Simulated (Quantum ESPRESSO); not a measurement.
Entries from a set of simulations; values are calculated unless marked as measured.

**Bands by layer and vacuum level of the (001) face of hcp Be (8-atom slab)**

The cell holds 8 atoms: 8 Be. Its edges and angles: a = 2.285 Å, b = 2.285 Å, c = 26.545 Å, α = 90.0°, β = 90.0°, γ = 120.0°. It derives from Be. How the cell was made: stoichiometric; both faces alike.; then relaxed. Regions: L1, 1 atom (1 Be); L2, 1 atom (1 Be); L3, 1 atom (1 Be); mid, 2 atoms (2 Be); rest, 3 atoms (3 Be). Vacuum lies along c.

```
CELL_PARAMETERS angstrom
2.28530 0.00000 0.00000
-1.14265 1.97913 0.00000
0.00000 0.00000 26.54470
ATOMIC_POSITIONS crystal
Be 0.33333 0.66667 0.73651
Be 0.66667 0.33333 0.66853
Be 0.33333 0.66667 0.60130
Be 0.66667 0.33333 0.53376
Be 0.33333 0.66667 0.46624
Be 0.66667 0.33333 0.39870
Be 0.33333 0.66667 0.33147
Be 0.66667 0.33333 0.26349
```

- method: DFT, PBEsol, plane waves, ultrasoft GBRV pseudopotentials, scalar-relativistic
- program: Quantum ESPRESSO 7.5
- settings of one run: cutoff 544.2 eV, 18×18×1 k-mesh, fd occupations, smearing width 0.05 eV, gbrv-pbesol-1.5, 24 bands, spectral half width 0.05 eV, supercell matrix ([1, 0, 0], [0, 1, 0], [0, 0, 1]), primitive lattice ([2.2853, 0.0, 0.0], [-1.14265, 1.979127, 0.0], [0.0, 0.0, 26.5447]) Å, weights of the smooth orbitals' plane-wave coefficients, renormalised
- work function: 5.43 eV
- states held at the top: -0.46 eV at K (43 % on each face); 0.86 eV at K (50 % on each face); -1.80 eV at M (48 % on each face); -2.59 eV at Γ (44 % on each face)

The Fermi level of the (001) face of hcp Be (8-atom slab) lies 5.43 eV below the vacuum. 4 levels of weight over 0.3 between −3.0 and 2.5 eV at the labelled points keep to the outer layers (over 36 % in the top region, under 6 % in the middle), as surface states do (in so thin a slab a quantum-well level with a node in the middle can look the same); of these the nearest to the zero is at -0.46 eV (K).

Measured cost of this study's runs, whether or not they are used above (PBEsol, Be, 8 atoms, cutoff 544.2 eV), on shared hosts:

| program | run | k-mesh | hardware | runs | wall time |
| --- | --- | --- | --- | --- | --- |
| Quantum ESPRESSO's pw.x | relaxation of atoms | 18×18×1 | 4 MPI ranks of Intel Xeon at 2.50GHz (Skylake/Cascade Lake) | 1 | 2.8 min |
| Quantum ESPRESSO's pw.x | SCF | 18×18×1 | 4 MPI ranks of Intel Xeon at 2.50GHz (Skylake/Cascade Lake) | 2 | 71 to 75 s each |
| Quantum ESPRESSO's pp.x and average.x | post-processing | 18×18×1 | 1 thread of Intel Xeon at 2.50GHz (Skylake/Cascade Lake) | 2 | 3.7 to 4.4 s each |
| Quantum ESPRESSO's pw.x | bands at fixed density | – | 4 MPI ranks of Intel Xeon at 2.50GHz (Skylake/Cascade Lake) | 2 | 39 to 41 s each |
| Quantum ESPRESSO's projwfc.x | projections | 18×18×1 | 4 MPI ranks of Intel Xeon at 2.50GHz (Skylake/Cascade Lake) | 1 | 6.7 s |

Each time is that of one step. Some steps read the files of earlier runs, which need not all be listed here.

[Logs are printed without paths, hosts, clocks, repeated set-up lines and the standing remarks that a program may print on its own settings, such as how far it seeks lower states.]

[Hosts, paths, dates, database ids (printed as entryN), source tags and the programs' standing remarks are cut or masked in the printed files.]

[Maps of the electrostatic potential energy from the unnamed code leave out the sawtooth potential of an applied field or a dipole correction, so their vacuum need not be flat; work functions include it.]
